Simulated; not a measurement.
# The gap of TlBr (Pm-3m): a ladder of methods and an error budget, part 2 of 3

Wanted: the gap of TlBr (Pm-3m) by functionals, hybrids and G0W0, carried to the basis limit, with what remains uncertain.

Density functionals, hybrids, G0W0, plane waves, PAW. Known limits of the many-body steps: not at the basis limit; no spin-orbit coupling; coarse k mesh.

So far. Step 6 (PBE0): The gap stands +1.32 eV against PBE. Step 7 (DDH-PBE0): The gap stands +0.87 eV against PBE; the share of exchange is 0.166, one over an ε∞ of 6.0.

In doubt: masses and optical values from hybrid runs of this build are listed as unsure (step 12), which bears on the screening that GW takes from such a start.

**8. Dielectric tensor**

ε∞ sets how strongly the crystal screens. Perturbation theory gives it with local fields and without a sum over empty bands.

This step: dielectric response by perturbation theory, PBE, plane waves, PAW; PAW set soft_1.

input.yaml

```yaml
crystal:
  lattice:
    - [3.98, 0.0, 0.0]
    - [0.0, 3.98, 0.0]
    - [0.0, 0.0, 3.98]
  atoms:
    - { symbol: Tl, position: [0.0, 0.0, 0.0] }
    - { symbol: Br, position: [0.5, 0.5, 0.5] }
kpoints:
  mp_grid: { grid: [6, 6, 6] }
hamiltonian:
  xc: pbe
  pseudopotentials: { kind: paw, paw: { folder: soft_1 } }
scf:
  occupations: { method: fixed }
dielectric: {}
```

Command:

```console
dft run input.yaml --threads 24 --pin off --max-ram 82944MiB --backend cuda --events-out ev --progress --plain --runs-dir out --devices 1 --max-vram 78GiB
```

Numbers of over 12 decimals in the logs are rounded to 6 here.

Log:

```text
GPUs: using 1 of 1 available (devices: 1).
[...]
GPU FFT provider: cuFFT
GPU libraries: cuBLAS 13.8.1, cuFFT 12.4.0, cuSOLVER 12.3.2
[...]
Crystal: 2 atoms, lattice volume = 63.045 Å³
Basis set: ecut = 420 eV, 1237 PW (Γ), exchange–correlation on 54×54×54 points (8 copies of the dense FFT grid, shifted against one another)
Bands: 14, of which v1, the nominal top of the filled ones, is band 10 counted from 1 (9 counted from 0)
Symmetry: 48 space group operations
k-points: 40 of 216 (irreducible under 8 space group operations, time reversal used)
[...]
GPU buffer pool allocated for 19683 grid points (all kernels)
[...]
SCF iter   1: F=—  HF=-14231.576606 eV  |F-HF|=—  |Δ(HF+E_count)|=         —  Δρ=3.01e-2  dr2=1.08e0  ethr=3.10e-3  ⟨swp⟩=4.0  Hψ=2740  notcnv=0  defer=45
[...]
SCF iter   9: F=-14231.179456 eV  HF=-14231.179456 eV  |F-HF|=7.28e-12  |Δ(HF+E_count)|=  1.56e-10  Δρ=5.47e-8  dr2=1.67e-12  ethr=1.00e-12  ⟨swp⟩=4.1  Hψ=2361  notcnv=0
SCF 1 converged in 9 iterations: F = -14231.179456 eV  dr2 = 1.67e-12
[...]
the response reads at least the filled bands of the reference SCF and the lowest empty band at each k-point, and that SCF's band table does not vouch for those bands. The notice of the band table in this run's record says why
[...]
DFPT response loops at Γ: preconditioner auto → none (the input reference at scf.mixing.eps_inf says where Resta's filter doesn't serve); β = 0.50; Broyden in place of MSR1
── the response to a field inside a basis, on 6×6×6 k-points: an SCF that follows is theirs, and a resumed run solves both again ──
[...]
GPU FFT provider: cuFFT
GPU libraries: cuBLAS 13.8.1, cuFFT 12.4.0, cuSOLVER 12.3.2
[...]
Bands: 11, of which v1, the nominal top of the filled ones, is band 10 counted from 1 (9 counted from 0)
k-points: 10 of 216
[...]
GPU buffer pool allocated for 19683 grid points (all kernels)
GPU transforms: band sums: pruned to the plane-wave sphere, on 27×27×27
Eigensolver: Dense (10 Hₖ)
[...]
SCF 1 converged in 3 iterations: F = -14231.178941 eV  dr2 = 1.45e-8
[...]
SCF converged after 9 iterations
Free energy (F): -14231.179456 eV
[...]
Internal energy: -14231.179456 eV  (E = F + TS)
E sigma→0 (E₀):  -14231.179456 eV
Fermi energy:    5.249073 eV
[...]
--- Band table (eV; the first three rows and the last of 40) ---
  k-point 0: bands = [... 6 lower, 0.6001, 3.9456, 3.9456, 3.9456, 12.2610, 12.2610, 12.4814, 12.4814]
  k-point 1: bands = [... 6 lower, 0.3705, 4.0603, 4.0603, 4.1041, 10.4582, 12.1085, 12.1085, 12.4325]
  k-point 2: bands = [... 6 lower, -0.0738, 4.3091, 4.3091, 4.6573, 8.2976, 11.3778, 11.3778, 12.8939]
  k-point 39: bands = [... 6 lower, 2.4955, 3.3283, 3.3283, 3.3283, 7.3948, 7.3948, 7.3948, 18.0597]
--- Dielectric response (ions clamped): 3 representative field directions + reference, inside a basis on a mesh of 216 k-points (Σ response iterations 15) ---
  ε∞ (high-frequency dielectric tensor):
        6.027806     0.000000     0.000000
        0.000000     6.027806     0.000000
        0.000000     0.000000     6.027806
  Born effective charges Z* (e; rows j = field, columns β = displacement):
    site 0:
         2.10628    0.00000    0.00000
        -0.00000    2.10628    0.00000
         0.00000    0.00000    2.10628
    site 1:
        -2.10628   -0.00000    0.00000
         0.00000   -2.10628    0.00000
         0.00000   -0.00000   -2.10628
  Z* charge neutrality: 6.527e-3 e pre-enforcement
  solved inside a basis spanned on kpoints, on 6×6×6 k-points, its susceptibility summed on 10×10×10: ε∞ is read to err by 2.4e-2, Z* by 2.0e-2 e (field_mesh: kpoints solves on kpoints); Z* is corrected for what the basis lacks
```

It took 4.1 s on 1 × NVIDIA GB200 (shared by 2 runs) with 24 threads of Arm Neoverse V2, shared host; peak memory 1.1 GiB.

This step gave:

- stated error of ε∞: 0.024

One over ε∞ averages 0.17, under the quarter of exact exchange in PBE0, which by this rule of thumb may open the gap too far.

High-frequency dielectric tensor:

```
6.03 0.00 0.00
0.00 6.03 0.00
0.00 0.00 6.03
```

**9. G0W0, 4×4×4 mesh, 66 empty bands, screening to 60 eV, PAW set soft_1 files**

Now the one-shot GW correction: screening in the RPA, then the self-energy of the levels asked for. This step takes PAW set soft_1 files.

This step: G0W0 on PBE, plane waves, PAW; PAW set soft_1.

input.yaml, the sections that differ from step 8:

```yaml
kpoints:
  mp_grid: { grid: [4, 4, 4] }
gw:
  n_empty_bands: 66
  ecut_chi: 60
  qp_bands: [v2, c2]
  qp_kpoints: band_edges
  screening: { model: contour_deformation }
# crystal, hamiltonian, scf: as in step 8
# dielectric: removed
```

Log:

```text
GPUs: using 1 of 1 available (devices: 1).
[...]
GPU FFT provider: cuFFT
GPU libraries: cuBLAS 13.8.1, cuFFT 12.4.0, cuSOLVER 12.3.2
[...]
Crystal: 2 atoms, lattice volume = 63.045 Å³
Basis set: ecut = 420 eV, 1237 PW (Γ)
Bands: 14, of which v1, the nominal top of the filled ones, is band 10 counted from 1 (9 counted from 0)
Symmetry: 48 space group operations
[...]
k-points: 10 of 64
[...]
3    12     10.6990    -8.4421    -3.7674   -12.8337  0.7622    11.3360    11.3231  root
[...]
9     9      3.3394   -19.0122     3.3247   -15.0207  0.7208     2.6570     2.6726  root
     9    10      3.3394   -19.0122     3.3247   -15.0207  0.7208     2.6570     2.6726  root
     9    11      7.3945    -6.0888    -3.1316    -9.5470  0.8020     7.7231     7.7212  root
     9    12      7.3945    -6.0888    -3.1316    -9.5470  0.8020     7.7231     7.7212  root
[key lines of the parts left out:]
SCF converged after 7 iterations
Free energy (F): -14231.168012 eV
Fermi energy:    5.256802 eV
```

It took 2.8 s on 1 × NVIDIA GB200 (shared by 2 runs) with 24 threads; peak memory 1.1 GiB.

This step gave:

- bands summed: 76
- RPA ε∞ on this mesh (eigenvalues): 6.590, 6.590, 6.590
- plane waves in the screening matrix: 81
- G0W0 gap on the mesh: 2.636 eV
- k of the valence top: 0, 0, -0.5
- k of the conduction bottom: 0, 0, -0.5
- starting gap on the mesh: 1.855 eV
- least direct G0W0 gap on the computed points: 2.636 eV

The gap on the mesh goes from 1.86 eV to 2.64 eV, a correction of +0.78 eV. Between the two edge states, bare exchange in place of the xc potential would open the gap by 5.75 eV, and correlation takes back 4.96 eV.

**10. G0W0, 4×4×4 mesh, 188 empty bands, screening to 120 eV, PAW set soft_1 files**

Another rung: the empty bands reach about as high as the screening cutoff, so the two stay in balance.

Changes to input.yaml since step 9:

```diff
@@ -16,4 +16,4 @@
 gw:
-  n_empty_bands: 66
-  ecut_chi: 60
+  n_empty_bands: 188
+  ecut_chi: 120
   qp_bands: [v2, c2]
```

Log:

```text
GPUs: using 1 of 1 available (devices: 1).
[...]
GPU FFT provider: cuFFT
GPU libraries: cuBLAS 13.8.1, cuFFT 12.4.0, cuSOLVER 12.3.2
[...]
Crystal: 2 atoms, lattice volume = 63.045 Å³
Basis set: ecut = 420 eV, 1237 PW (Γ)
Bands: 14, of which v1, the nominal top of the filled ones, is band 10 counted from 1 (9 counted from 0)
Symmetry: 48 space group operations
[...]
k-points: 10 of 64
[...]
3    12     10.6990    -8.4421    -4.0436   -12.8337  0.7608    11.0510    11.0470  root
[...]
9     9      3.3394   -19.0122     3.0674   -15.0207  0.7163     2.3833     2.4153  root
     9    10      3.3394   -19.0122     3.0674   -15.0207  0.7163     2.3833     2.4153  root
     9    11      7.3945    -6.0888    -3.3143    -9.5470  0.8012     7.5389     7.5385  root
     9    12      7.3945    -6.0888    -3.3143    -9.5470  0.8012     7.5389     7.5385  root
[key lines of the parts left out:]
SCF converged after 7 iterations
Free energy (F): -14231.168012 eV
Fermi energy:    5.256802 eV
```

It took 3.7 s on 1 × NVIDIA GB200 (shared by 2 runs) with 24 threads; peak memory 1.2 GiB.

Numbers from this step:

```
bands summed                                 : 198
RPA ε∞ on this mesh (eigenvalues)            : 6.580, 6.580, 6.580
plane waves in the screening matrix          : 179
G0W0 gap on the mesh                         : 2.823 eV
k of the valence top                         : 0, 0, -0.5
k of the conduction bottom                   : 0, 0, -0.5
starting gap on the mesh                     : 1.855 eV
least direct G0W0 gap on the computed points : 2.823 eV
```

Against the run with 4×4×4 mesh, 66 empty bands, screening to 60 eV, PAW set soft_1 files, the gap moves by +0.19 eV.

**11. G0W0, 4×4×4 mesh, 404 empty bands, screening to 200 eV, PAW set soft_1 files**

Changes to input.yaml since step 10:

```diff
@@ -16,4 +16,4 @@
 gw:
-  n_empty_bands: 188
-  ecut_chi: 120
+  n_empty_bands: 404
+  ecut_chi: 200.0
   qp_bands: [v2, c2]
```

Log:

```text
GPUs: using 1 of 1 available (devices: 1).
[...]
GPU FFT provider: cuFFT
GPU libraries: cuBLAS 13.8.1, cuFFT 12.4.0, cuSOLVER 12.3.2
[...]
Crystal: 2 atoms, lattice volume = 63.045 Å³
Basis set: ecut = 420 eV, 1237 PW (Γ)
Bands: 14, of which v1, the nominal top of the filled ones, is band 10 counted from 1 (9 counted from 0)
Symmetry: 48 space group operations
[...]
k-points: 10 of 64
[...]
GPU buffer pool allocated for 19683 grid points (all kernels)
[...]
SCF iter   1: F=—  HF=-14231.555894 eV  |F-HF|=—  |Δ(HF+E_count)|=         —  Δρ=2.98e-2  dr2=1.04e0  ethr=3.10e-3  ⟨swp⟩=4.0  Hψ=651  notcnv=0  defer=10
[...]
SCF iter   7: F=-14231.168012 eV  HF=-14231.168012 eV  |F-HF|=8.70e-9  |Δ(HF+E_count)|=   5.17e-7  Δρ=3.69e-6  dr2=6.89e-9  ethr=5.00e-10  ⟨swp⟩=5.8  Hψ=643  notcnv=0
SCF 1 converged in 7 iterations: F = -14231.168012 eV  dr2 = 6.89e-9
[...]
G₀W₀ screening: q 1/10
[... further progress lines ...]
SCF converged after 7 iterations
Free energy (F): -14231.168012 eV
[...]
Internal energy: -14231.168012 eV  (E = F + TS)
E sigma→0 (E₀):  -14231.168012 eV
Fermi energy:    5.256802 eV
[...]
--- Band table (eV; the first three rows and the last of 10) ---
  k-point 0: bands = [... 6 lower, 0.5985, 3.9569, 3.9569, 3.9569, 12.2652, 12.2652, 12.4815, 12.4815]
  k-point 1: bands = [... 6 lower, 0.1454, 4.1931, 4.1931, 4.3374, 9.3343, 11.7400, 11.7400, 12.6412]
  k-point 2: bands = [... 6 lower, -0.2869, 4.4580, 4.4580, 5.2568, 7.1120, 11.0190, 11.0190, 13.2640]
  k-point 9: bands = [... 6 lower, 2.4911, 3.3394, 3.3394, 3.3394, 7.3945, 7.3945, 7.3945, 18.0671]
[...]
2     9      4.4580   -19.7109     2.5763   -16.1094  0.7323     3.3996     3.4327  root
     2    10      5.2568   -18.9958     1.2845   -16.6677  0.7598     4.1855     4.2133  root
     2    11      7.1120    -6.8242    -3.3356   -10.2417  0.8020     7.1940     7.1939  root
     2    12     11.0190    -6.5955    -4.1519   -11.0529  0.7733    11.3269    11.3245  root
     3     9      4.3413   -19.3973     2.6060   -15.7702  0.7306     3.2865     3.3201  root
     3    10      4.8888   -19.1583     1.7674   -16.3492  0.7499     3.8169     3.8471  root
     3    11      8.8762    -6.9018    -3.7324   -10.7996  0.7933     9.0421     9.0417  root
     3    12     10.6990    -8.4421    -4.1681   -12.8337  0.7589    10.9240    10.9225  root
     5     9      2.3279   -17.0061     3.1617   -12.8757  0.6931     1.3082     1.3593  root
     5    10      4.5420   -19.5856     2.5625   -16.0117  0.7319     3.4986     3.5306  root
     5    11     10.1259    -8.6348    -4.0384   -12.8899  0.7616    10.3439    10.3426  root
     5    12     10.1259    -8.6348    -4.0384   -12.8899  0.7616    10.3439    10.3426  root
     9     9      3.3394   -19.0122     2.9324   -15.0207  0.7157     2.2357     2.2802  root
     9    10      3.3394   -19.0122     2.9324   -15.0207  0.7157     2.2357     2.2802  root
     9    11      7.3945    -6.0888    -3.3796    -9.5470  0.8012     7.4734     7.4732  root
     9    12      7.3945    -6.0888    -3.3796    -9.5470  0.8012     7.4734     7.4732  root
```

Run time: 4.3 s. Hardware: 1 × NVIDIA GB200 (shared by 2 runs) with 24 threads; peak memory 1.5 GiB.

This step gave:

```
bands summed                                 : 414
RPA ε∞ on this mesh (eigenvalues)            : 6.578, 6.578, 6.578
plane waves in the screening matrix          : 437
q-points in the mesh                         : 64
G0W0 gap on the mesh                         : 2.981 eV
k of the valence top                         : 0, 0, -0.5
k of the conduction bottom                   : 0, 0, -0.5
starting gap on the mesh                     : 1.855 eV
Z at the valence top                         : 0.7598
Z at the conduction bottom                   : 0.8020
least direct G0W0 gap on the computed points : 2.981 eV
```

Against the run with 4×4×4 mesh, 188 empty bands, screening to 120 eV, PAW set soft_1 files, the gap moves by +0.16 eV.

Limits: finite bands, cutoff and mesh; no spin-orbit coupling; coarse k mesh. v1 is the top filled band, c1 the lowest empty one. The levels before and after the correction (eV, zero at the valence-band top of each column):

```
           conduction bottom  valence top
Kohn-Sham               1.86         0.00
     G0W0               2.98         0.00
```

```
                   level  occupation  energy (eV)
Kohn-Sham  (0 0 -0.5) v2           2       -0.799
Kohn-Sham  (0 0 -0.5) v1           2        0.000
Kohn-Sham  (0 0 -0.5) c1           0        1.855
Kohn-Sham  (0 0 -0.5) c2           0        5.762
     G0W0  (0 0 -0.5) v2           2       -0.781
     G0W0  (0 0 -0.5) v1           2        0.000
     G0W0  (0 0 -0.5) c1           0        2.981
     G0W0  (0 0 -0.5) c2           0        7.111
```

The parts of the quasiparticle energy at the two band edges (eV; QP = start + Σx + Σc − Vxc):

```
      run               edge  start      Σx     Σc     Vxc     Z    QP
 76 bands        valence top   5.26  -19.00   1.89  -16.67  0.77  4.81
 76 bands  conduction bottom   7.11   -6.82  -3.08  -10.24  0.80  7.45
198 bands        valence top   5.26  -19.00   1.52  -16.67  0.76  4.45
198 bands  conduction bottom   7.11   -6.82  -3.26  -10.24  0.80  7.27
414 bands        valence top   5.26  -19.00   1.28  -16.67  0.76  4.21
414 bands  conduction bottom   7.11   -6.82  -3.34  -10.24  0.80  7.19
```

**12. G0W0@HSE06, 4×4×4 mesh, 188 empty bands, screening to 120 eV, PAW set soft_1 files**

The same correction from a different start measures what one shot leaves open. Bands and cutoff differ from the step before, so it is read against an earlier run that matches them.

This step: G0W0 on HSE06, plane waves, PAW; PAW set soft_1.

Changes to input.yaml since step 11:

```diff
@@ -11,3 +11,3 @@
 hamiltonian:
-  xc: pbe
+  xc: hse06
   pseudopotentials: { kind: paw, paw: { folder: soft_1 } }
@@ -16,4 +16,4 @@
 gw:
-  n_empty_bands: 404
-  ecut_chi: 200.0
+  n_empty_bands: 188
+  ecut_chi: 120
   qp_bands: [v2, c2]
```

Log:

```text
GPUs: using 1 of 1 available (devices: 1).
[...]
Crystal: 2 atoms, lattice volume = 63.045 Å³
Basis set: ecut = 420 eV, 1237 PW (Γ)
Bands: 14, of which v1, the nominal top of the filled ones, is band 10 counted from 1 (9 counted from 0)
Symmetry: 48 space group operations
[...]
k-points: 10 of 64
[...]
3    11      9.1738    -6.6772    -3.4873   -10.3316  0.8202     9.3411     9.3407  root
     3    12     11.1016    -8.0748    -3.8193   -12.1019  0.7919    11.3103    11.3094  root
[...]
9     9      2.4585   -18.9956     2.6682   -15.9011  0.7536     2.0281     2.0322  root
     9    10      2.4585   -18.9956     2.6682   -15.9011  0.7536     2.0281     2.0322  root
     9    11      7.5793    -5.8890    -3.1941    -9.2082  0.8268     7.7046     7.7044  root
     9    12      7.5793    -5.8890    -3.1941    -9.2082  0.8268     7.7046     7.7044  root
[key lines of the parts left out:]
Free energy (F): -14236.432924 eV
Fermi energy:    4.763876 eV
```

Elapsed: 7.8 s, on 1 × NVIDIA GB200 (shared by 2 runs) with 24 threads; peak memory 1.3 GiB.

This step gave:

| Item | Value |
| --- | --- |
| bands summed | 198 |
| RPA ε∞ on this mesh (eigenvalues) | 4.983, 4.983, 4.983 |
| plane waves in the screening matrix | 179 |
| G0W0 gap on the mesh | 3.218 eV |
| k of the valence top | 0, 0, -0.5 |
| k of the conduction bottom | 0, 0, -0.5 |
| starting gap on the mesh | 2.548 eV |
| least direct G0W0 gap on the computed points | 3.218 eV |

Against the run with 4×4×4 mesh, 188 empty bands, screening to 120 eV, PAW set soft_1 files on PBE, the gap moves by +0.40 eV, while the start moved by +0.69 eV.

**13. G0W0@PBE, 4×4×4 mesh, 188 empty bands, screening to 120 eV, plasmon pole, PAW set soft_1 files**

A plasmon pole stands in for the full frequency dependence of the screening; this run shows what that costs in accuracy.

This step: G0W0 on PBE, plane waves, PAW; PAW set soft_1.

input.yaml, the sections that differ from step 12:

```yaml
hamiltonian:
  xc: pbe
  pseudopotentials: { kind: paw, paw: { folder: soft_1 } }
gw:
  n_empty_bands: 188
  ecut_chi: 120
  qp_bands: [v2, c2]
  qp_kpoints: band_edges
  screening: { model: godby_needs }
# crystal, kpoints, scf: as in step 12
```

Log:

```text
GPUs: using 1 of 1 available (devices: 1).
[...]
GPU FFT provider: cuFFT
GPU libraries: cuBLAS 13.8.1, cuFFT 12.4.0, cuSOLVER 12.3.2
[...]
Crystal: 2 atoms, lattice volume = 63.045 Å³
Basis set: ecut = 420 eV, 1237 PW (Γ)
Bands: 14, of which v1, the nominal top of the filled ones, is band 10 counted from 1 (9 counted from 0)
Symmetry: 48 space group operations
[...]
k-points: 10 of 64
[...]
3    12     10.6990    -8.4421    -3.9499   -12.8337  0.8007    11.1424    11.1407  root
[...]
9     9      3.3394   -19.0122     2.9507   -15.0207  0.7768     2.2905     2.2986  root
     9    10      3.3394   -19.0122     2.9507   -15.0207  0.7768     2.2905     2.2986  root
     9    11      7.3945    -6.0888    -3.2976    -9.5470  0.8220     7.5553     7.5551  root
     9    12      7.3945    -6.0888    -3.2976    -9.5470  0.8220     7.5553     7.5551  root
[key lines of the parts left out:]
SCF converged after 7 iterations
Free energy (F): -14231.168012 eV
Fermi energy:    5.256802 eV
```

It took 3.1 s on 1 × NVIDIA GB200 (shared by 2 runs) with 24 threads; peak memory 1.2 GiB.

Numbers from this step:

```
bands summed                                 : 198
plasmon-pole fit frequency                   : 20.91 eV
RPA ε∞ on this mesh (eigenvalues)            : 6.580, 6.580, 6.580
plane waves in the screening matrix          : 179
G0W0 gap on the mesh                         : 2.806 eV
k of the valence top                         : 0, 0, -0.5
k of the conduction bottom                   : 0, 0, -0.5
starting gap on the mesh                     : 1.855 eV
least direct G0W0 gap on the computed points : 2.806 eV
```

Against the run with 4×4×4 mesh, 188 empty bands, screening to 120 eV, PAW set soft_1 files, the gap moves by −0.017 eV.

(Part 2 of 3 ends here.)

[Paths, hosts, dates, memory and timing lines, banners, echoed tables and standing remarks are left out of the program output.]

[Logs are printed without paths, hosts, clocks, repeated set-up lines and the standing remarks that a program may print on its own settings, such as how far it seeks lower states.]

[Runs of the session that timed out or met a known fault of the program may be left out.]

[Cells called generated may have been cut or substituted from an entry of the Crystallography Open Database or the Materials Project.]

[Hosts, paths, dates, database ids (printed as entryN), source tags and the programs' standing remarks are cut or masked in the printed files.]
